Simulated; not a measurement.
# Collinear magnetic orders of GdNi2B2C, part 2 of 2

Aim: find out whether GdNi2B2C carries moments, and which collinear order costs least.

Plane-wave spin-polarised DFT; first run at PBEsol with U = 6 eV on Gd f; each input names its own settings.

So far. Step 2 (Start 1: ferro +++): The run ends ferromagnetic, with moments up to 6.95 μB; some typed moments fell under 0.15 μB. Step 3 (Order 2, typed as ferri ++−): The run ends ferromagnetic, with moments up to 6.95 μB; some typed moments fell under 0.15 μB.

In doubt: couplings from runs with rigid moments are approximate, which bears on exchange couplings and what follows from them.

## 4. Start 3: antiferro q=(0,1/2,0) +−+−+−

Level of this step: PBEsol with U = 6 eV on Gd f; plane-wave spin-polarised DFT, collinear, default PAW files, self-consistent single point.

Wavevectors q are in fractions of the reciprocal vectors of the first cell as typed.

This order needs a doubled cell of 12 atoms.

File input.yaml:

```yaml
crystal:
  lattice:
    - [-1.792661, 1.792661, 5.146227]
    - [3.585322, -3.585322, 10.292454]
    - [1.792661, 1.792661, -5.146227]
  atoms:
    - { symbol: Gd, position: [0.0, 0.0, 0.0], spin: 7.0 }
    - { symbol: Gd, position: [0.0, 0.5, 0.0], spin: -7.0 }
    - { symbol: Ni, position: [0.75, 0.125, 0.5], spin: 1.0 }
    - { symbol: Ni, position: [0.75, 0.625, 0.5], spin: -1.0 }
    - { symbol: Ni, position: [0.25, 0.375, 0.5], spin: 1.0 }
    - { symbol: Ni, position: [0.25, 0.875, 0.5], spin: -1.0 }
    - { symbol: B, position: [0.354715, 0.1773575, 0.0] }
    - { symbol: B, position: [0.354715, 0.6773575, 0.0] }
    - { symbol: B, position: [0.645285, 0.3226425, 0.0] }
    - { symbol: B, position: [0.645285, 0.8226425, 0.0] }
    - { symbol: C, position: [0.5, 0.25, 0.0] }
    - { symbol: C, position: [0.5, 0.75, 0.0] }
magnetization:
  spin_polarized: true
kpoints:
  mp_grid: { grid: [14, 7, 14] }
hamiltonian:
  xc: pbesol
  hubbard:
    sites: [{ species: Gd, l: f, u_eff: 6.0 }]
    projectors: ortho-atomic
scf:
  occupations: { method: fermi_dirac, width: 0.1 }
checkpoint:
  write: ground.run
  compress: false
  write_wavefunctions: false
  write_every: 100000
```

Command:

```console
$ dft run input.yaml --threads 4 --pin off --max-ram 8192MiB --backend cpu --events-out ev --progress --plain --runs-dir out
```

Numbers of over 12 decimals in the logs are rounded to 6 here.

The program printed:

```text
basis.fft_grid_basis auto: the FFT boxes are laid along the combinations [[1, 0, 1], [0, 1, 2], [0, 0, 1]] of the cell's own vectors, 3.585, 7.171 and 5.737 Å long. The dense box has 24×48×40 points. Along the cell's own vectors, as sized, it would have 40×80×40, 2.78 times as many. Of the 2 symmetry operations that the crystal satisfies within crystal.symmetry.tolerance (time reversal apart; of a slab, those that ke [...]
Engine: dft, aarch64-unknown-linux-gnu
Pseudopotentials: kind: paw
[...]
SCF iter   5: F=—  HF=-42785.857606 eV  |F-HF|=—  |Δ(HF+E_count)|=   2.98e-1  Δρ=1.76e-2 (↑1.76e-2 ↓1.76e-2)  dr2=5.06e-1  dr2_m=2.72e-1  M=0.000 μB ∫|m|=14.827 μB  β_m=0.63  ethr=1.52e-3  ⟨swp⟩=3.0  Hψ=116827  notcnv=0
SCF iter   6: F=—  HF=-42785.886792 eV  |F-HF|=—  |Δ(HF+E_count)|=   2.92e-2  Δρ=1.39e-2 (↑1.38e-2 ↓1.39e-2)  dr2=7.45e-1  dr2_m=6.64e-3  M=-0.000 μB ∫|m|=14.501 μB  β_m=0.52  ethr=3.95e-4  ⟨swp⟩=2.3  Hψ=109265  notcnv=0
Error: SIGTERM received: cancelled by the caller after 6 completed SCF iterations
```

It took 4.9 min on 4 threads of Arm Neoverse V2, shared host; peak memory 5.9 GiB.

Residual by cycle:

cycle, log10 residual and a bar from the least value:
```
        1        1.8 ##############################
        2        1.3 #######################
        3        0.4 ##########
        4        0.3 ########
        5       -0.3 
        6       -0.1 ##
```

The run was cut off at its time limit.

After 6 cycles the residual stands at 0.74.

The program's message: “Error: SIGTERM received: cancelled by the caller after 6 completed SCF iterations”

## 5. Run 4 (antiferro q=(1/2,1/2,1/2) +−+−+−)

The cell is doubled to 12 atoms to hold this order.

input.yaml, the sections that differ from step 4:

```yaml
crystal:
  lattice:
    - [-3.585322, 3.585322, 10.292454]
    - [0.0, 0.0, 10.292454]
    - [0.0, 3.585322, 0.0]
  atoms:
    - { symbol: Gd, position: [0.0, 0.0, 0.0], spin: 7.0 }
    - { symbol: Gd, position: [0.5, 0.0, 0.0], spin: -7.0 }
    - { symbol: Ni, position: [0.0, 0.25, 0.5], spin: 1.0 }
    - { symbol: Ni, position: [0.5, 0.25, 0.5], spin: -1.0 }
    - { symbol: Ni, position: [0.5, 0.75, 0.5], spin: 1.0 }
    - { symbol: Ni, position: [0.0, 0.75, 0.5], spin: -1.0 }
    - { symbol: B, position: [0.0, 0.354715, 0.0] }
    - { symbol: B, position: [0.5, 0.354715, 0.0] }
    - { symbol: B, position: [0.0, 0.645285, 0.0] }
    - { symbol: B, position: [0.5, 0.645285, 0.0] }
    - { symbol: C, position: [0.0, 0.5, 0.0] }
    - { symbol: C, position: [0.5, 0.5, 0.0] }
kpoints:
  mp_grid: { grid: [7, 14, 14] }
# magnetization, hamiltonian, scf, checkpoint: as in step 4
```

The program printed:

```text
basis.fft_grid_basis auto: the FFT boxes are laid along the combinations [[1, -1, -1], [0, 1, 0], [0, 0, 1]] of the cell's own vectors, 3.585, 10.292 and 3.585 Å long. The dense box has 24×72×24 points. Along the cell's own vectors, as sized, it would have 80×72×24, 3.33 times as many. basis.fft_grid_basis: typed keeps the cell's own vectors: state it where this run's energies or levels are differenced outside the engine with another run's, or held beside a run that keeps those vectors.
Engine: dft, aarch64-unknown-linux-gnu
Pseudopotentials: kind: paw
[...]
SCF iter   7: F=—  HF=-42785.842176 eV  |F-HF|=—  |Δ(HF+E_count)|=   1.70e-6  Δρ=2.62e-5 (↑2.58e-5 ↓2.62e-5)  dr2=2.66e-6  dr2_m=1.58e-8  M=-0.000 μB ∫|m|=14.444 μB  β_m=0.61  ethr=9.90e-9  ⟨swp⟩=2.5  Hψ=36470  notcnv=0
SCF iter   8: F=—  HF=-42785.842175 eV  |F-HF|=—  |Δ(HF+E_count)|=   5.35e-7  Δρ=1.29e-5 (↑1.29e-5 ↓1.27e-5)  dr2=7.47e-7  dr2_m=2.08e-9  M=0.000 μB ∫|m|=14.444 μB  β_m=0.80  ethr=2.08e-9  ⟨swp⟩=2.0  Hψ=34401  notcnv=0
Error: SIGTERM received: cancelled by the caller after 8 completed SCF iterations
```

Run time: 4.9 min. Hardware: 4 threads; peak memory 3.4 GiB.

The run was cut off at its time limit.

The program's message: “Error: SIGTERM received: cancelled by the caller after 8 completed SCF iterations”

## 6. Run 5 (antiferro q=(0,0,1/2) +−+−+−)

This order needs a doubled cell of 12 atoms.

input.yaml, the sections that differ from step 5:

```yaml
crystal:
  lattice:
    - [-1.792661, 1.792661, 5.146227]
    - [1.792661, -1.792661, 5.146227]
    - [3.585322, 3.585322, -10.292454]
  atoms:
    - { symbol: Gd, position: [0.0, 0.0, 0.0], spin: 7.0 }
    - { symbol: Gd, position: [0.0, 0.0, 0.5], spin: -7.0 }
    - { symbol: Ni, position: [0.75, 0.25, 0.25], spin: 1.0 }
    - { symbol: Ni, position: [0.75, 0.25, 0.75], spin: -1.0 }
    - { symbol: Ni, position: [0.25, 0.75, 0.25], spin: 1.0 }
    - { symbol: Ni, position: [0.25, 0.75, 0.75], spin: -1.0 }
    - { symbol: B, position: [0.354715, 0.354715, 0.0] }
    - { symbol: B, position: [0.354715, 0.354715, 0.5] }
    - { symbol: B, position: [0.645285, 0.645285, 0.0] }
    - { symbol: B, position: [0.645285, 0.645285, 0.5] }
    - { symbol: C, position: [0.5, 0.5, 0.0] }
    - { symbol: C, position: [0.5, 0.5, 0.5] }
kpoints:
  mp_grid: { grid: [14, 14, 7] }
# magnetization, hamiltonian, scf, checkpoint: as in step 5
```

The program printed:

```text
basis.fft_grid_basis auto: the FFT boxes are laid along the combinations [[1, 1, 1], [0, 1, 0], [-1, 1, 0]] of the cell's own vectors, 5.070, 5.737 and 5.070 Å long. The dense box has 36×40×36 points. Along the cell's own vectors, as sized, it would have 40×40×80, 2.47 times as many. Of the 4 symmetry operations that the crystal satisfies within crystal.symmetry.tolerance (time reversal apart; of a slab, those that k [...]
Engine: dft, aarch64-unknown-linux-gnu
Pseudopotentials: kind: paw
[...]
SCF iter  10: F=—  HF=-42785.835843 eV  |F-HF|=—  |Δ(HF+E_count)|=   6.24e-5  Δρ=3.04e-4 (↑2.95e-4 ↓3.04e-4)  dr2=2.76e-4  dr2_m=1.61e-5  M=-0.000 μB ∫|m|=14.323 μB  β_m=0.87  ethr=9.75e-7  ⟨swp⟩=2.4  Hψ=64855  notcnv=0
SCF iter  11: F=—  HF=-42785.835827 eV  |F-HF|=—  |Δ(HF+E_count)|=   1.55e-5  Δρ=8.15e-5 (↑5.70e-5 ↓8.15e-5)  dr2=1.48e-5  dr2_m=2.45e-6  M=-0.000 μB ∫|m|=14.323 μB  β_m=0.93  ethr=2.15e-7  ⟨swp⟩=2.0  Hψ=54880  notcnv=0
Initial density: handed on by an earlier stage of this run
Starting moments: Σ|m| = 4 μB on 4 of 12 sites; this step starts from the density that it was given
```

It took 5 min on 4 threads; peak memory 4.8 GiB.

Residual by cycle:

cycle, log10 residual and a bar from the least value:
```
        1        1.8 ##############################
        2        1.3 ############################
        3        0.4 ########################
        4        0.1 ######################
        5       -1.1 #################
        6       -1.8 ##############
        7       -1.2 ################
        8       -1.9 #############
        9       -2.9 #########
       10       -3.6 ######
       11       -4.8
```

The run was cut off at its time limit.

After 11 cycles the residual stands at 1.5e-5.

## 7. Energies of the orders

Lowest of the starts tried; no proof of the ground state; magnetic atoms are those with over 0.25 μB in the lowest state with moments; «order kept» is no where a typed moment turned over or fell under 0.15 μB. Ranking, by row:

```tsv
typed order	final state	order kept	energy over the lowest (meV an atom)	energy (meV a magnetic atom)	largest moment (μB)	net moment (μB a cell)	atoms
ferri ++-	ferromagnetic	no	0	0	6.947	7.134	6
ferro +++	ferromagnetic	no	0.001	0.003	6.947	7.134	6
```

## 8. Results

- lowest state found: ferromagnetic (typed ferri ++−)
- largest site moment in that state: 6.95 μB
- net moment a cell in that state: 7.13 μB

**Reading.** Of the runs that finished, the ferromagnetic state from the start «ferri ++−» lies lowest, with moments up to 6.95 μB. A coupling run on the lowest state with moments reads a negative rotation (-3.0 meV a cell at q = (0.00, -0.50, 0.00) of its cell, a point of a coarse mesh), so another order, collinear or not, may lie lower; for orders in the ranking the self-consistent energies outweigh this reading. Not in the ranking, since the run did not finish: «antiferro q=(0,1/2,0) +−+−+−», «antiferro q=(1/2,1/2,1/2) +−+−+−» and «antiferro q=(0,0,1/2) +−+−+−».

What this leaves open: Only free energies at a smearing of 0.1 eV are compared; with states at the Fermi level the differences shift at zero width. Only 1 distinct end states were reached, which is no proof of the ground state: further patterns and wavevectors are not in the ranking. The cell is a computed entry of a database, at its computed volume; whether it is the phase that this substance takes at low temperature was not checked, so the results belong to this structure alone. The 4f shell is half filled, so it carries no orbital moment to first order.

[Logs and program files are shortened in this print: banners, set-up blocks, solver, clock and traceback lines can be left out without a mark of their own.]

[Logs are printed without paths, hosts, clocks, repeated set-up lines and the standing remarks that a program may print on its own settings, such as how far it seeks lower states.]

[Hosts, paths, dates, database ids (printed as entryN), source tags and the programs' standing remarks are cut or masked in the printed files.]

[Where a cell is said to come from a database of computed structures, the database is the Materials Project.]
